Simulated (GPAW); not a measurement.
WS2 (Tungstenite), treated twice.

```xyz
3
Lattice="1.5790 0.9116 6.1633 -1.5790 0.9116 6.1633 0.0000 -1.8233 6.1633" Properties=species:S:1:pos:R:3 pbc="T T T"
W     0.0000    0.0000    0.0000
S     0.0000    0.0000    4.6170
S     0.0000    0.0000    7.7473
```

The cell and positions come from the Crystallography Open Database and are kept as given unless a step says otherwise. Spin-orbit coupling is left out unless a run names it.

The first (GPAW, G0W0 on LDA, PAW, 4×4×4 mesh, 63 bands, screening to 65 eV, Godby-Needs plasmon pole) moved the gap on the mesh from 1.29 eV to 1.76 eV.

Question: What gap does the second give (GPAW, G0W0 with rALDA vertex on LDA, PAW, 4×4×4 mesh, 29 bands, screening to 39 eV, Godby-Needs plasmon pole)?

1.77 eV, that is +0.02 eV from the first. 

These stock PAW sets were not made for GW; the filled d or f shell of W lies in the frozen core, which bears on start and correction.

In the G0W0 with rALDA vertex run levels were corrected at 3 k points alone, so a gap called «on the mesh» is the least over those, and an edge elsewhere would be missed.

Wall times in the study that this comes from, which may hold more runs than are used here (GPAW, LDA, WS2, 3 atoms, k-mesh 4×4×4, cutoff 450 eV), all on 4 MPI ranks of Arm Neoverse V1, shared host:

| run | bands | screening cutoff | frequencies | wall time |
| --- | --- | --- | --- | --- |
| states at fixed density | 73 | – | – | 18 s |
| GW | 63 | 65 eV | plasmon pole | 2.3 min |
| GW | 29 | 39 eV | plasmon pole | 41 s |

Each time is that of one step. Some steps read the files of earlier runs, which need not all be listed here.

[Paths, hosts, dates, memory and timing lines, banners, echoed tables and standing remarks are left out of the program output.]

[Logs are printed without paths, hosts, clocks, repeated set-up lines and the standing remarks that a program may print on its own settings, such as how far it seeks lower states.]

[Runs of the session that timed out or met a known fault of the program may be left out.]

[Hosts, paths, dates, database ids (printed as entryN), source tags and the programs' standing remarks are cut or masked in the printed files.]
